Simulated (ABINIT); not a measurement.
**SnS (Pnma): G0W0 with and without spin-orbit coupling**

Is the spin-orbit change of the gap of SnS (Pnma) the same in DFT and in GW?

Program: ABINIT 10.8.3. Level of theory: PBE and many-body steps on it, plane waves. Results are calculated unless marked as measured.

**Experimental background.**

- Gap 1.16 eV: fundamental indirect gap E0 (VBM on Gamma-X to CBM on Gamma-Y); x-polarised optical absorption, Tauc plot; 20 K; bulk crystal (exfoliated Bridgman single crystal, intrinsic p-type) (“Linear dichroism of the optical properties of SnS and SnSe van der Waals crystals”, 2024, arxiv:2409.17412).

- Gap 1.39 eV: fundamental direct gap E0 on the Gamma-X line (zigzag direction), approximate; spectroscopic ellipsometry; 27 K; bulk crystal (single crystal, temperature-gradient growth) (“Anisotropic Behavior of Excitons in Single Crystal alpha-SnS”, 2020, arxiv:2007.03449).

- Gap 1.48 eV: direct optical gap for light polarized along armchair (y), Gamma-Y valley, Tauc plot; polarized reflection/transmission, direct Tauc plot; 300 K; bulk crystal (“Accessing valley degree of freedom in bulk Tin(II) sulfide at room temperature”, 2018, pmc:5899090).

- Gap 1.07 eV: experimental band gap of bulk SnS, quoted; ceramic (bulk SnS from earlier work) (quoted in “Enhanced Thermoelectric Performance of Tin(II) Sulfide Thin Films Prepared by Aerosol Assisted Chemical Vapor Deposition”, 2023, pmc:10131136).

- Gap 1.09 eV: fundamental indirect gap at room temperature; optical absorption; 300 K; bulk crystal (exfoliated Bridgman single crystal) (“Linear dichroism of the optical properties of SnS and SnSe van der Waals crystals”, 2024, arxiv:2409.17412).

This is a selection; 5 further reports are not listed.

## (1) The starting structure

It takes space group Pnma (No. 62, orthorhombic). The conventional cell has a = 11.200 Å, b = 3.987 Å, c = 4.334 Å, α = 90.00°, β = 90.00°, γ = 90.00°. Nearest to Sn lie 3 S at 2.63 to 2.67 Å. Nearest to S lie 3 Sn at 2.63 to 2.67 Å. Farther neighbours and most contacts between anions are not listed.

As a file:

```cif
data_structure
_symmetry_space_group_name_H-M 'Pnma'
_symmetry_Int_Tables_number 62
_cell_length_a 11.2000
_cell_length_b 3.9870
_cell_length_c 4.3340
_cell_angle_alpha 90.000
_cell_angle_beta 90.000
_cell_angle_gamma 90.000
_cell_volume 193.53
loop_
_atom_site_label
_atom_site_type_symbol
_atom_site_symmetry_multiplicity
_atom_site_Wyckoff_symbol
_atom_site_fract_x
_atom_site_fract_y
_atom_site_fract_z
_atom_site_occupancy
Sn1 Sn 4 c 0.11940 0.25000 0.11980 1
S1 S 4 c 0.85080 0.25000 0.47930 1
```

The cell and positions come from the Crystallography Open Database and are kept as given unless a step says otherwise.

## (2) Empty states on the mesh, 1×4×4 mesh, 105 bands

This step: ABINIT 10.8.3; DFT, PBE, plane waves, norm-conserving pseudopotentials.

The sums over transitions need many empty states on a uniform mesh; this step solves for them.

run.abi reads:

```
acell 3*1.0 Angstrom
rprim 
  11.200000000000 0.000000000000 0.000000000000
  0.000000000000 3.987000000000 0.000000000000
  0.000000000000 0.000000000000 4.334000000000
ntypat 2
znucl 50 16
natom 8
typat 1 1 1 1 2 2 2 2
xred 
  0.119400000000 0.250000000000 0.119800000000
  0.380600000000 0.750000000000 0.619800000000
  0.619400000000 0.250000000000 0.380200000000
  0.880600000000 0.750000000000 0.880200000000
  0.850800000000 0.250000000000 0.479300000000
  0.649200000000 0.750000000000 0.979300000000
  0.350800000000 0.250000000000 0.020700000000
  0.149200000000 0.750000000000 0.520700000000
pp_dirpath "pseudos"
pseudos "Sn.upf, S.upf"
ecut 38
ngkpt 1 4 4
nshiftk 1
shiftk 0 0 0
kptopt 1
chksymbreak 0
iscf -2
irdden 1
istwfk *1
nband 105
nbdbuf 8
tolwfr 1e-09
nstep 60
prtvol 0
indata_prefix "in"
outdata_prefix "out"
tmpdata_prefix "tmp"
```

On the command line:

```console
OMP_NUM_THREADS=1 mpirun -n 4 abinit run.abi > log
```

Numbers of over 12 decimals in the logs are rounded to 6 here.

The program printed:

```text
.Version 10.8.3 of ABINIT. v10.8.2 released Aug 2026.

 Symmetries : space group Pn m a (# 62); Bravais oP (primitive ortho.)
[... echo of the input left out ...]
== DATASET  1 ==================================================================
-   mpi_nproc: 4, omp_nthreads: 1 (-1 if OMP is not activated)

--- !DatasetInfo
iteration_state: {dtset: 1, }
dimensions: {natom: 8, nkpt: 9, mband: 105, nsppol: 1, nspinor: 1, nspden: 1, mpw: 14643, }
cutoff_energies: {ecut:  38.0, pawecutdg:  -1.0, }
[...]
0.69970    0.71189    0.72979    0.73935    0.76921    0.77602    0.79724    0.80953
   0.82422    0.85084    0.86392    0.86856    0.86952    0.88833    0.89207    0.89411
   0.90804
 prteigrs : prtvol=0 or 1, do not print more k-points.

== END DATASET(S) ==============================================================
================================================================================

 -outvars: echo values of variables after computation  --------
            nband         105
             nkpt           9
          spgroup          62
 [... the other variables as echoed above ...]

 Calculation completed.
```

The job ended after 2.2 min (4 MPI ranks of Arm Neoverse V2, shared host; peak memory 0.61 GiB).

This step gave:

```yaml
gap: 1.028 eV
k_of_the_valence_top: 0, 0, 0.5
k_of_the_conduction_bottom: 0, 0, 0
least_direct_gap: 1.417 eV
k_points_computed: 9
lowest_point_of_the_top_converged_band_above_the_valence_top: 15.24 eV
```

On this mesh the gap is 1.028 eV.

The density comes from a self-consistent run that is not shown.

## (3) Screening, 1×4×4 mesh, 97 bands, screening to 81.6 eV

The RPA dielectric matrix is built and inverted for each q.

This step: RPA screening on PBE, plane waves, norm-conserving pseudopotentials.

Changes to run.abi since step 2:

```diff
@@ -26,10 +26,11 @@
 chksymbreak 0
-iscf -2
-irdden 1
 istwfk *1
-nband 105
-nbdbuf 8
-tolwfr 1e-09
-nstep 60
-prtvol 0
+occopt 1
+irdwfk 1
+optdriver 3
+nband 97
+ecuteps 3
+inclvkb 0
+awtr 1
+symchi 1
 indata_prefix "in"
```

The program printed:

```text
.Version 10.8.3 of ABINIT. v10.8.2 released Aug 2026.

 Symmetries : space group Pn m a (# 62); Bravais oP (primitive ortho.)
[... echo of the input left out ...]
== DATASET  1 ==================================================================
-   mpi_nproc: 4, omp_nthreads: 1 (-1 if OMP is not activated)

--- !DatasetInfo
iteration_state: {dtset: 1, }
dimensions: {natom: 8, nkpt: 9, mband: 97, nsppol: 1, nspinor: 1, nspden: 1, mpw: 14643, }
cutoff_energies: {ecut:  38.0, pawecutdg:  -1.0, }
electrons: {nelect:   1.12000000E+02, charge:   0.00000000E+00, occopt:   1.00000000E+00, tsmear:   1.00000000E-02, }

 SCREENING: Calculation of the susceptibility and dielectric matrices

 Based on a program developped by R.W. Godby, V. Olevano, G. Onida, and L. Reining.
 Incorporated in ABINIT by V. Olevano, G.-M. Rignanese, and M. Torrent.
.Using double precision arithmetic ; gwpc =  8

[... cell and pseudopotentials left out ...]
--------------------------------------------------------------------------------

 ==== K-mesh for the wavefunctions ====
 Number of points in the irreducible wedge :     9
[... list of points left out ...]
 Together with  8 symmetry operations and time-reversal symmetry
 yields    16 points in the full Brillouin Zone.

 ==== Q-mesh for the screening function ====
 Number of points in the irreducible wedge :     9
[... list of points left out ...]
 Together with  8 symmetry operations and time-reversal symmetry
 yields    16 points in the full Brillouin Zone.

 setmesh: FFT mesh size selected  =    80x   30x   30
          total number of points  =        72000

 vcoul_init : cutoff-mode = AUXILIARY_FUNCTION
 q-points for optical limit:   1
     1)      0.000010    0.000020    0.000030

- screening: taking advantage of time-reversal symmetry
- Maximum band index for partially occupied states nbvw = 56
- Remaining bands to be divided among processors   nbcw = 41
- Number of bands treated by each node ~10

 Number of electrons calculated from density =  112.0000; Expected =  112.0000
 average of density, n =  0.085757
 r_s =    1.4067
 omega_plasma =   28.2481 [eV]

 calculating chi0 at frequencies [eV] :
  1    0.000000E+00    0.000000E+00
  2    0.000000E+00    2.824813E+01

--------------------------------------------------------------------------------
  q-point number  1        q = ( 0.000000, 0.000000, 0.000000) [r.l.u.]
--------------------------------------------------------------------------------
[... chi0 elements left out ...]
 For q-point:  0.000010 0.000020 0.000030
  dielectric constant =  14.2727
  dielectric constant without local fields =  16.3886

  Average fulfillment of the sum rule on Im[epsilon] for q-point    1 :     24.93  [%]
[... wings left out ...]
  q-point number  2        q = ( 0.000000, 0.250000, 0.000000) [r.l.u.]
--------------------------------------------------------------------------------
[... chi0 elements left out ...]
  Average fulfillment of the sum rule on Im[epsilon] for q-point    2 :     27.77  [%]

 [... 7 further q-points ...]
```

The job ended after 65 s (4 MPI ranks; peak memory 3.5 GiB; 4.4 min of CPU time).

This step gave:

```yaml
eps_infinity_with_local_fields_on_this_mesh_along_the_program_s_q_direction: 14.27
the_same_without_local_fields: 16.39
plasma_frequency: 28.25 eV
plane_waves_in_the_screening_matrix: 319
```

Local fields lower ε∞ by 13 %. On a Γ-centred mesh this coarse the value itself is usually too large, while a short band sum pulls it down.

## (4) Scalar-relativistic

The self-energy is evaluated for the states that the input lists, and the levels follow from it, in one-shot runs by the linearised quasiparticle equation.

This step: G0W0 on PBE, plane waves, norm-conserving pseudopotentials.

Changes to run.abi since step 3:

```diff
@@ -29,8 +29,19 @@
 irdwfk 1
-optdriver 3
+optdriver 4
 nband 97
+gwcalctyp 0
+ecutsigx 38
+symsigma 1
+nkptgw 3
+kptgw 
+  0.0000000000 0.0000000000 0.5000000000
+  0.0000000000 0.0000000000 0.0000000000
+  0.0000000000 0.2500000000 0.0000000000
+bdgw 
+  55 58
+  55 58
+  55 58
 ecuteps 3
-inclvkb 0
-awtr 1
-symchi 1
+irdscr 1
+ppmodel 1
 indata_prefix "in"
```

The program printed:

```text
.Version 10.8.3 of ABINIT. v10.8.2 released Aug 2026.

 Symmetries : space group Pn m a (# 62); Bravais oP (primitive ortho.)
[... echo of the input left out ...]
== DATASET  1 ==================================================================
-   mpi_nproc: 4, omp_nthreads: 1 (-1 if OMP is not activated)

--- !DatasetInfo
iteration_state: {dtset: 1, }
dimensions: {natom: 8, nkpt: 9, mband: 97, nsppol: 1, nspinor: 1, nspden: 1, mpw: 14643, }
cutoff_energies: {ecut:  38.0, pawecutdg:  -1.0, }
electrons: {nelect:   1.12000000E+02, charge:   0.00000000E+00, occopt:   1.00000000E+00, tsmear:   1.00000000E-02, }

 SIGMA: Calculation of the GW corrections

 Based on a program developped by R.W. Godby, V. Olevano, G. Onida, and L. Reining.
 Incorporated in ABINIT by V. Olevano, G.-M. Rignanese, and M. Torrent.
.Using double precision arithmetic ; gwpc =  8

[... cell and pseudopotentials left out ...]
--------------------------------------------------------------------------------

 ==== K-mesh for the wavefunctions ====
 Number of points in the irreducible wedge :     9
[... list of points left out ...]
 Together with  8 symmetry operations and time-reversal symmetry
 yields    16 points in the full Brillouin Zone.

 ==== Q-mesh for screening function ====
 Number of points in the irreducible wedge :     9
[... list of points left out ...]
 Together with  8 symmetry operations and time-reversal symmetry
 yields    16 points in the full Brillouin Zone.

 vcoul_init : cutoff-mode = AUXILIARY_FUNCTION
 q-points for optical limit:   1
     1)      0.000010    0.000020    0.000030
 setmesh: FFT mesh size selected  =   128x   50x   54
          total number of points  =       345600

 Number of electrons calculated from density =  112.0000; Expected =  112.0000
 average of density, n =  0.085757
 r_s =    1.4067
 omega_plasma =   28.2481 [eV]

 === KS Band Gaps ===
  >>>> For spin  1
   Minimum direct gap =   1.4176 [eV], located at k-point      :   0.0000  0.2500  0.0000
   Fundamental gap    =   1.0284 [eV], Top of valence bands at :   0.0000  0.0000  0.5000
                                       Bottom of conduction at :   0.0000  0.0000  0.0000
 SIGMA fundamental parameters:
 PLASMON POLE MODEL  1
 number of plane-waves for SigmaX                14641
 number of plane-waves for SigmaC and W            319
 number of plane-waves for wavefunctions         14641
 number of bands                                    97
 number of independent spin polarizations            1
 number of spinorial components                      1
 number of k-points in IBZ                           9
 number of q-points in IBZ                           9
 number of symmetry operations                       8
 number of k-points in BZ                           16
 number of q-points in BZ                           16
 number of frequencies for dSigma/dE                 9
 frequency step for dSigma/dE [eV]                0.25
 number of omega for Sigma on real axis              0
 max omega for Sigma on real axis  [eV]           0.00
 zcut for avoiding poles [eV]                     0.10

 EPSILON^-1 parameters (SCR file):
 dimension of the eps^-1 matrix on file            319
 dimension of the eps^-1 matrix used               319
 number of plane-waves for wavefunctions         14641
 number of bands                                    97
 number of q-points in IBZ                           9
 number of frequencies                               2
 number of real frequencies                          1
 number of imag frequencies                          1

 matrix elements of self-energy operator (all in [eV])

 Perturbative Calculation

--- !SelfEnergy_ee
iteration_state: {dtset: 1, }
kpoint     : [   0.000,    0.000,    0.500, ]
spin       : 1
KS_gap     :    1.595
QP_gap     :    1.902
Delta_QP_KS:    0.307
data: !SigmaeeData |
     Band     E0 <VxcDFT>   SigX SigC(E0)      Z dSigC/dE  Sig(E)    E-E0       E
       55   6.424 -13.143 -13.823   1.609   0.792  -0.262 -12.407   0.737   7.160
       56   6.424 -13.143 -13.823   1.609   0.792  -0.262 -12.407   0.737   7.160
       57   8.019 -11.383  -7.914  -2.175   0.806  -0.240 -10.339   1.043   9.062
       58   8.019 -11.383  -7.914  -2.175   0.806  -0.240 -10.339   1.043   9.062

--- !SelfEnergy_ee
iteration_state: {dtset: 1, }
kpoint     : [   0.000,    0.000,    0.000, ]
spin       : 1
KS_gap     :    1.475
QP_gap     :    1.974
Delta_QP_KS:    0.499
data: !SigmaeeData |
     Band     E0 <VxcDFT>   SigX SigC(E0)      Z dSigC/dE  Sig(E)    E-E0       E
       55   5.715 -12.860 -15.110   2.807   0.775  -0.290 -12.429   0.432   6.146
       56   5.977 -13.082 -15.045   2.643   0.778  -0.286 -12.553   0.529   6.506
[...]
--- !SelfEnergy_ee
iteration_state: {dtset: 1, }
kpoint     : [   0.000,    0.250,    0.000, ]
spin       : 1
KS_gap     :    1.418
QP_gap     :    1.670
Delta_QP_KS:    0.253
data: !SigmaeeData |
     Band     E0 <VxcDFT>   SigX SigC(E0)      Z dSigC/dE  Sig(E)    E-E0       E
[...]
56   6.266 -13.389 -14.587   2.049   0.787  -0.271 -12.720   0.669   6.935
       57   7.684 -10.738  -7.293  -2.301   0.806  -0.241  -9.816   0.922   8.606
       58   7.943 -10.945  -6.848  -2.750   0.805  -0.242  -9.861   1.085   9.028

== END DATASET(S) ==============================================================
================================================================================

 -outvars: echo values of variables after computation  --------
           etotal      0.0000000000E+00
            nband          97
             nkpt           9
          spgroup          62
 [... the other variables as echoed above ...]

 Calculation completed.
```

Elapsed: 25 s, on 4 MPI ranks; peak memory 4 GiB; 1.7 min of CPU time.

This step gave:

| Item | Value |
| --- | --- |
| G0W0 gap on the points computed | 1.321 eV |
| starting gap on the mesh | 1.028 eV |
| k of the valence top | 0, 0, 0.5 |
| k of the conduction bottom | 0, 0, 0 |
| Z at the valence top | 0.792 |
| Z at the conduction bottom | 0.806 |
| least direct G0W0 gap on the computed points | 1.671 eV |

The gap on the mesh goes from 1.03 eV to 1.32 eV, a correction of +0.29 eV.

## (5) Empty states on the mesh, 1×4×4 mesh, 212 bands

This step: DFT, PBE with spin-orbit coupling, plane waves, norm-conserving pseudopotentials.

Changes to run.abi since step 4:

```diff
@@ -21,2 +21,3 @@
 ecut 38
+nspinor 2
 ngkpt 1 4 4
@@ -26,22 +27,10 @@
 chksymbreak 0
+iscf -2
+irdden 1
 istwfk *1
-occopt 1
-irdwfk 1
-optdriver 4
-nband 97
-gwcalctyp 0
-ecutsigx 38
-symsigma 1
-nkptgw 3
-kptgw 
-  0.0000000000 0.0000000000 0.5000000000
-  0.0000000000 0.0000000000 0.0000000000
-  0.0000000000 0.2500000000 0.0000000000
-bdgw 
-  55 58
-  55 58
-  55 58
-ecuteps 3
-irdscr 1
-ppmodel 1
+nband 212
+nbdbuf 18
+tolwfr 1e-09
+nstep 60
+prtvol 0
 indata_prefix "in"
```

The program printed:

```text
.Version 10.8.3 of ABINIT. v10.8.2 released Aug 2026.

 Symmetries : space group Pn m a (# 62); Bravais oP (primitive ortho.)
[... echo of the input left out ...]
== DATASET  1 ==================================================================
-   mpi_nproc: 4, omp_nthreads: 1 (-1 if OMP is not activated)

--- !DatasetInfo
iteration_state: {dtset: 1, }
dimensions: {natom: 8, nkpt: 9, mband: 212, nsppol: 1, nspinor: 2, nspden: 1, mpw: 14643, }
cutoff_energies: {ecut:  38.0, pawecutdg:  -1.0, }
[...]
0.82416    0.82416    0.85101    0.85101    0.86389    0.86389    0.86871    0.86871
   0.86961    0.86961    0.88784    0.88784    0.89195    0.89195    0.89401    0.89403
   0.90757    0.90790    0.91286    0.91349
 prteigrs : prtvol=0 or 1, do not print more k-points.

== END DATASET(S) ==============================================================
================================================================================

 -outvars: echo values of variables after computation  --------
            nband         212
             nkpt           9
          spgroup          62
 [... the other variables as echoed above ...]

 Calculation completed.
```

Elapsed: 15 min, on 4 MPI ranks; peak memory 1.4 GiB.

This step gave:

```
gap                                                           : 1.004 eV
k of the valence top                                          : 0, 0, 0.5
k of the conduction bottom                                    : 0, 0, 0
least direct gap                                              : 1.355 eV
k points computed                                             : 9
lowest point of the top converged band, above the valence top : 15.24 eV
```

On this mesh the gap is 1.004 eV.

The density comes from a self-consistent run that is not shown, made with spin-orbit coupling and fully relativistic files.

[end of part 1 of 2]

[Paths, hosts, dates, memory and timing lines, banners, echoed tables and standing remarks are left out of the program output.]

[Logs are printed without paths, hosts, clocks, repeated set-up lines and the standing remarks that a program may print on its own settings, such as how far it seeks lower states.]

[Runs of the session that timed out or met a known fault of the program may be left out.]

[Hosts, paths, dates, database ids (printed as entryN), source tags and the programs' standing remarks are cut or masked in the printed files.]

[G0W0 gaps are taken among the corrected bands and points alone; a level outside them can change the order at an edge.]

[Where the unnamed code stands beside ABINIT at settings called matched, ABINIT's density can come from a denser mesh and the files from another edition; pairs whose starting gaps differed by over 0.03 eV were left out, so agreement reads better than it is.]
